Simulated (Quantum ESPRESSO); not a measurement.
# Band extrema and thermoelectric coefficients of GeS

How do electrons and holes move in GeS? Find the band edges, their curvature and the transport coefficients against doping.

Main program and level: Quantum ESPRESSO 7.5; DFT PBE, scalar-relativistic, plane waves, PseudoDojo norm-conserving pseudopotentials.

## (1) Starting point

The structure is orthorhombic, space group Pnma (No. 62). Conventional cell: a = 10.481 Å, b = 3.646 Å, c = 4.299 Å, α = 90.00°, β = 90.00°, γ = 90.00°. Ge has 3 S at 2.44 to 2.45 Å nearest. S has 3 Ge at 2.44 to 2.45 Å nearest. Farther neighbours and most contacts between anions are not listed.

## (2) A first look on a coarse mesh

A cheap first run: it tells metal from semiconductor and sets the mesh and the occupations of what follows.

probe.in

```
&control
   calculation = 'scf'
   prefix = 'x'
   outdir = './tmp'
   pseudo_dir = './pseudo'
   tprnfor = .true.
   tstress = .true.
   verbosity = 'high'
/
&system
   ibrav = 0
   nat = 8
   ntyp = 2
   ecutwfc = 78.0
   occupations = 'smearing'
   smearing = 'gaussian'
   degauss = 0.01
/
&electrons
   conv_thr = 1.0d-07
   mixing_beta = 0.7
   electron_maxstep = 100
/
ATOMIC_SPECIES
 Ge     72.6300  Ge.upf
 S      32.0600  S.upf
CELL_PARAMETERS angstrom
    10.481000000    0.000000000    0.000000000
     0.000000000    3.646000000    0.000000000
     0.000000000    0.000000000    4.299000000
ATOMIC_POSITIONS crystal
 Ge     0.122100000   0.250000000   0.127700000
 Ge     0.377900000   0.750000000   0.627700000
 Ge     0.622100000   0.250000000   0.372300000
 Ge     0.877900000   0.750000000   0.872300000
 S      0.849500000   0.250000000   0.502300000
 S      0.650500000   0.750000000   0.002300000
 S      0.349500000   0.250000000   0.997700000
 S      0.150500000   0.750000000   0.497700000
K_POINTS automatic
 2 6 4 0 0 0
```

Command:

```sh
$ OMP_NUM_THREADS=1 mpirun -n 4 pw.x -nk 4 -in probe.in > probe.out
```

Output:

```text
Program PWSCF v.7.5

     This program is part of the open-source Quantum ESPRESSO suite
     for quantum simulation of materials; please cite
         "P. Giannozzi et al., J. Phys.:Condens. Matter 21 395502 (2009);
         "P. Giannozzi et al., J. Phys.:Condens. Matter 29 465901 (2017);
         "P. Giannozzi et al., J. Chem. Phys. 152 154105 (2020);
     in publications or presentations arising from this work. More details at

     Message from routine setup:
     using ibrav=0 with symmetry is DISCOURAGED, use correct ibrav instead

     G-vector sticks info
     --------------------
     sticks:   dense  smooth     PW     G-vecs:    dense   smooth      PW
     Sum        3389    3389    971               103161   103161   15815

     Using Slab Decomposition

     bravais-lattice index     =            0
     lattice parameter (alat)  =      19.8062  a.u.
     unit-cell volume          =    1108.6218 (a.u.)^3
     number of atoms/cell      =            8
     number of atomic types    =            2
     number of electrons       =        80.00
     number of Kohn-Sham states=           48
     kinetic-energy cutoff     =      78.0000  Ry
     charge density cutoff     =     312.0000  Ry
     scf convergence threshold =      1.0E-07
     mixing beta               =       0.7000
     number of iterations used =            8  plain     mixing
     Exchange-correlation= PBE
                           (   1   4   3   4   0   0   0)

     celldm(1)=  19.806220  celldm(2)=   0.000000  celldm(3)=   0.000000
     celldm(4)=   0.000000  celldm(5)=   0.000000  celldm(6)=   0.000000

     crystal axes: (cart. coord. in units of alat)
               a(1) = (   1.000000   0.000000   0.000000 )
               a(2) = (   0.000000   0.347868   0.000000 )
               a(3) = (   0.000000   0.000000   0.410171 )

     reciprocal axes: (cart. coord. in units 2 pi/alat)
               b(1) = (  1.000000  0.000000  0.000000 )
               b(2) = (  0.000000  2.874657  0.000000 )
               b(3) = (  0.000000  0.000000  2.438009 )

     PseudoPot. # 1 for Ge read from file:
     ./pseudo/Ge.upf
     Pseudo is Norm-conserving + core correction, Zval = 14.0
     Using radial grid of 1560 points,  6 beta functions with:
                l(1) =   0
                l(2) =   0
                l(3) =   1
                l(4) =   1
                l(5) =   2
                l(6) =   2

     PseudoPot. # 2 for S  read from file:
     ./pseudo/S.upf
     Pseudo is Norm-conserving + core correction, Zval =  6.0
     Using radial grid of 1148 points,  6 beta functions with:
                l(1) =   0
                l(2) =   0
                l(3) =   1
                l(4) =   1
                l(5) =   2
                l(6) =   2

     atomic species   valence    mass     pseudopotential
     Ge               14.00    72.63000     Ge( 1.00)
     S                 6.00    32.06000     S ( 1.00)

      8 Sym. Ops., with inversion, found ( 6 have fractional translation)

                                    s                        frac. trans.

      isym =  1     identity

 cryst.   s( 1) = (     1          0          0      )
                  (     0          1          0      )
                  (     0          0          1      )

 cart.    s( 1) = (  1.0000000  0.0000000  0.0000000 )
                  (  0.0000000  1.0000000  0.0000000 )
                  (  0.0000000  0.0000000  1.0000000 )

      isym =  2     180 deg rotation - cart. axis [0,0,1]

 cryst.   s( 2) = (    -1          0          0      )    f =(  0.5000000 )
                  (     0         -1          0      )       (  0.0000000 )
                  (     0          0          1      )       ( -0.5000000 )

 cart.    s( 2) = ( -1.0000000  0.0000000  0.0000000 )    f =(  0.5000000 )
                  (  0.0000000 -1.0000000  0.0000000 )       (  0.0000000 )
                  (  0.0000000  0.0000000  1.0000000 )       ( -0.2050854 )

      isym =  3     180 deg rotation - cart. axis [0,1,0]

 cryst.   s( 3) = (    -1          0          0      )    f =(  0.0000000 )
                  (     0          1          0      )       (  0.5000000 )
                  (     0          0         -1      )       (  0.0000000 )

 cart.    s( 3) = ( -1.0000000  0.0000000  0.0000000 )    f =(  0.0000000 )
                  (  0.0000000  1.0000000  0.0000000 )       (  0.1739338 )
                  (  0.0000000  0.0000000 -1.0000000 )       (  0.0000000 )

      isym =  4     180 deg rotation - cart. axis [1,0,0]

 cryst.   s( 4) = (     1          0          0      )    f =( -0.5000000 )
                  (     0         -1          0      )       ( -0.5000000 )
                  (     0          0         -1      )       (  0.5000000 )

 cart.    s( 4) = (  1.0000000  0.0000000  0.0000000 )    f =( -0.5000000 )
                  (  0.0000000 -1.0000000  0.0000000 )       ( -0.1739338 )
                  (  0.0000000  0.0000000 -1.0000000 )       (  0.2050854 )

      isym =  5     inversion

 cryst.   s( 5) = (    -1          0          0      )
                  (     0         -1          0      )
                  (     0          0         -1      )

 cart.    s( 5) = ( -1.0000000  0.0000000  0.0000000 )
                  (  0.0000000 -1.0000000  0.0000000 )
                  (  0.0000000  0.0000000 -1.0000000 )

      isym =  6     inv. 180 deg rotation - cart. axis [0,0,1]

 cryst.   s( 6) = (     1          0          0      )    f =( -0.5000000 )
                  (     0          1          0      )       (  0.0000000 )
                  (     0          0         -1      )       (  0.5000000 )

 cart.    s( 6) = (  1.0000000  0.0000000  0.0000000 )    f =( -0.5000000 )
                  (  0.0000000  1.0000000  0.0000000 )       (  0.0000000 )
                  (  0.0000000  0.0000000 -1.0000000 )       (  0.2050854 )

      isym =  7     inv. 180 deg rotation - cart. axis [0,1,0]

 cryst.   s( 7) = (     1          0          0      )    f =(  0.0000000 )
                  (     0         -1          0      )       ( -0.5000000 )
                  (     0          0          1      )       (  0.0000000 )

 cart.    s( 7) = (  1.0000000  0.0000000  0.0000000 )    f =(  0.0000000 )
                  (  0.0000000 -1.0000000  0.0000000 )       ( -0.1739338 )
                  (  0.0000000  0.0000000  1.0000000 )       (  0.0000000 )

      isym =  8     inv. 180 deg rotation - cart. axis [1,0,0]

 cryst.   s( 8) = (    -1          0          0      )    f =(  0.5000000 )
                  (     0          1          0      )       (  0.5000000 )
[...]
k = 0.0000-1.4373-1.2190 ( 12836 PWs)   bands (ev):

[...]
occupation numbers
[...]
k =-0.5000 0.0000 0.0000 ( 12900 PWs)   bands (ev):

[...]
occupation numbers
[...]
k =-0.5000 0.0000 0.6095 ( 12934 PWs)   bands (ev):

[...]
occupation numbers
[...]
k =-0.5000 0.0000-1.2190 ( 12900 PWs)   bands (ev):

[...]
occupation numbers
[...]
k =-0.5000 0.4791 0.0000 ( 12910 PWs)   bands (ev):

[...]
occupation numbers
[...]
k =-0.5000 0.4791 0.6095 ( 12888 PWs)   bands (ev):

[...]
occupation numbers
[...]
k =-0.5000 0.4791-1.2190 ( 12896 PWs)   bands (ev):

[...]
occupation numbers
[...]
k =-0.5000 0.9582 0.0000 ( 12886 PWs)   bands (ev):

[...]
occupation numbers
[...]
k =-0.5000 0.9582 0.6095 ( 12884 PWs)   bands (ev):

[...]
occupation numbers
[...]
k =-0.5000 0.9582-1.2190 ( 12872 PWs)   bands (ev):

[...]
occupation numbers
[...]
k =-0.5000-1.4373 0.0000 ( 12960 PWs)   bands (ev):

[...]
occupation numbers
[...]
k =-0.5000-1.4373 0.6095 ( 12884 PWs)   bands (ev):

[...]
occupation numbers
[...]
k =-0.5000-1.4373-1.2190 ( 12880 PWs)   bands (ev):

[...]
3.9507   3.9507   3.9507   3.9507   6.6758   6.6758   6.6758   6.6758
    10.9483  10.9483  10.9483  10.9483  12.9818  12.9818  12.9818  12.9818

     occupation numbers
     1.0000   1.0000   1.0000   1.0000   1.0000   1.0000   1.0000   1.0000
     1.0000   1.0000   1.0000   1.0000   1.0000   1.0000   1.0000   1.0000
     1.0000   1.0000   1.0000   1.0000   1.0000   1.0000   1.0000   1.0000
     1.0000   1.0000   1.0000   1.0000   1.0000   1.0000   1.0000   1.0000
     1.0000   1.0000   1.0000   1.0000   1.0000   1.0000   1.0000   1.0000
     0.0000   0.0000   0.0000   0.0000   0.0000   0.0000   0.0000   0.0000

     the Fermi energy is     8.6687 ev

!    total energy              =    -802.74908991 Ry
     estimated scf accuracy    <       0.00000002 Ry
     smearing contrib. (-TS)   =      -0.00000000 Ry
     internal energy E=F+TS    =    -802.74908991 Ry

     The total energy is F=E-TS. E is the sum of the following terms:
     one-electron contribution =    -357.79620145 Ry
     hartree contribution      =     228.64921785 Ry
     xc contribution           =    -199.53022484 Ry
     ewald contribution        =    -474.07188147 Ry

     convergence has been achieved in   8 iterations

     Forces acting on atoms (cartesian axes, Ry/au):

     atom    1 type  1   force =    -0.00369194    0.00000000   -0.00451283
     atom    2 type  1   force =     0.00369194    0.00000000   -0.00451283
     atom    3 type  1   force =    -0.00369194    0.00000000    0.00451283
     atom    4 type  1   force =     0.00369194    0.00000000    0.00451283
     atom    5 type  2   force =     0.00220268    0.00000000   -0.00440139
     atom    6 type  2   force =    -0.00220268    0.00000000   -0.00440139
     atom    7 type  2   force =     0.00220268    0.00000000    0.00440139
     atom    8 type  2   force =    -0.00220268    0.00000000    0.00440139
     The non-local contrib.  to forces
     atom    1 type  1   force =     0.54134781    0.00000000    0.49439416
     atom    2 type  1   force =    -0.54134781    0.00000000    0.49439416
     atom    3 type  1   force =     0.54134781    0.00000000   -0.49439416
     atom    4 type  1   force =    -0.54134781    0.00000000   -0.49439416
     atom    5 type  2   force =    -0.11222804    0.00000000    0.12387615
     atom    6 type  2   force =     0.11222804    0.00000000    0.12387615
     atom    7 type  2   force =    -0.11222804    0.00000000   -0.12387615
     atom    8 type  2   force =     0.11222804    0.00000000   -0.12387615
     The ionic contribution  to forces
[...]
The local contribution  to forces
[...]
The core correction contribution to forces
[...]
The Hubbard contrib.    to forces
[...]
The SCF correction term to forces
     atom    1 type  1   force =     0.00035102   -0.00000000    0.00016656
     atom    2 type  1   force =    -0.00035102    0.00000000    0.00016656
     atom    3 type  1   force =     0.00035102    0.00000000   -0.00016656
     atom    4 type  1   force =    -0.00035102    0.00000000   -0.00016656
     atom    5 type  2   force =    -0.00009967    0.00000000    0.00002218
     atom    6 type  2   force =     0.00009967   -0.00000000    0.00002218
     atom    7 type  2   force =    -0.00009967    0.00000000   -0.00002218
     atom    8 type  2   force =     0.00009967   -0.00000000   -0.00002218

     Total force =     0.015260     Total SCF correction =     0.000803

     Computing stress (Cartesian axis) and pressure

          total   stress  (Ry/bohr**3)                   (kbar)     P=       25.31
   0.00016087   0.00000000   0.00000000           23.66        0.00        0.00
   0.00000000   0.00019021   0.00000000            0.00       27.98        0.00
   0.00000000   0.00000000   0.00016500            0.00        0.00       24.27

     kinetic stress (kbar)  50251.30      0.00      0.00
                                0.00  50129.91      0.00
                                0.00      0.00  50216.99

     local   stress (kbar)   1704.83     -0.00     -0.00
                               -0.00  -1264.97     -0.00
                               -0.00     -0.00   5034.85

     nonloc. stress (kbar) -34771.01      0.00      0.00
                                0.00 -34800.22      0.00
                                0.00      0.00 -34787.07

     hartree stress (kbar)  10232.34      0.00      0.00
                                0.00  11356.81     -0.00
                                0.00     -0.00   8750.73

     exc-cor stress (kbar)   7513.41     -0.00     -0.00
                               -0.00   7513.24      0.00
                               -0.00      0.00   7512.25

     corecor stress (kbar) -13871.58      0.00      0.00
                                0.00 -13869.73     -0.00
                                0.00     -0.00 -13870.69

     ewald   stress (kbar) -21035.64      0.00     -0.00
                                0.00 -19037.05      0.00
                               -0.00      0.00 -22832.79

     hubbard stress (kbar)      0.00      0.00      0.00
                                0.00      0.00      0.00
                                0.00      0.00      0.00

     DFT-D   stress (kbar)      0.00      0.00      0.00
[...]
XDM     stress (kbar)      0.00      0.00      0.00
[...]
dft-nl  stress (kbar)      0.00      0.00      0.00
                                0.00      0.00      0.00
                                0.00      0.00      0.00

     TS-vdW  stress (kbar)      0.00      0.00      0.00
                                0.00      0.00      0.00
                                0.00      0.00      0.00

     MDB     stress (kbar)      0.00      0.00      0.00
                                0.00      0.00      0.00
                                0.00      0.00      0.00

     3D-RISM stress (kbar)      0.00      0.00      0.00
                                0.00      0.00      0.00
                                0.00      0.00      0.00

     Writing all to output data dir ./tmp/x.save/ :
     XML data file, charge density, pseudopotentials, collected wavefunctions

   JOB DONE.
```

Wall time 78 s (4 MPI ranks of Intel Xeon at 2.70GHz, shared host); peak memory 0.24 GiB.

A gap read on the k-mesh alone can miss the band edges.

This step gave:

```yaml
free_energy: -10921.9578 eV
energy_per_atom: -1365.2447 eV
volume_per_atom: 20.54 Å³
pressure: 2.530 GPa
gap_on_the_ground_state_mesh: 1.120 eV
```

Force by atom:

| atom | x (eV/Å) | y (eV/Å) | z (eV/Å) | size |
| --- | --- | --- | --- | --- |
| Ge1 | -0.095 | 0.000 | -0.116 | 0.150 |
| Ge2 | 0.095 | 0.000 | -0.116 | 0.150 |
| Ge3 | -0.095 | 0.000 | 0.116 | 0.150 |
| Ge4 | 0.095 | 0.000 | 0.116 | 0.150 |
| S5 | 0.057 | 0.000 | -0.113 | 0.127 |
| S6 | -0.057 | 0.000 | -0.113 | 0.127 |
| S7 | 0.057 | 0.000 | 0.113 | 0.127 |
| S8 | -0.057 | 0.000 | 0.113 | 0.127 |

The cell starts compressed (2.5 GPa), and the mesh shows a gap of 1.12 eV.

(Continued in part 2 of 5.)

[Launcher and loader lines and one remark on files are left out of these logs.]

[Logs are printed without paths, hosts, clocks, repeated set-up lines and the standing remarks that a program may print on its own settings, such as how far it seeks lower states.]

[Hosts, paths, dates, database ids (printed as entryN), source tags and the programs' standing remarks are cut or masked in the printed files.]
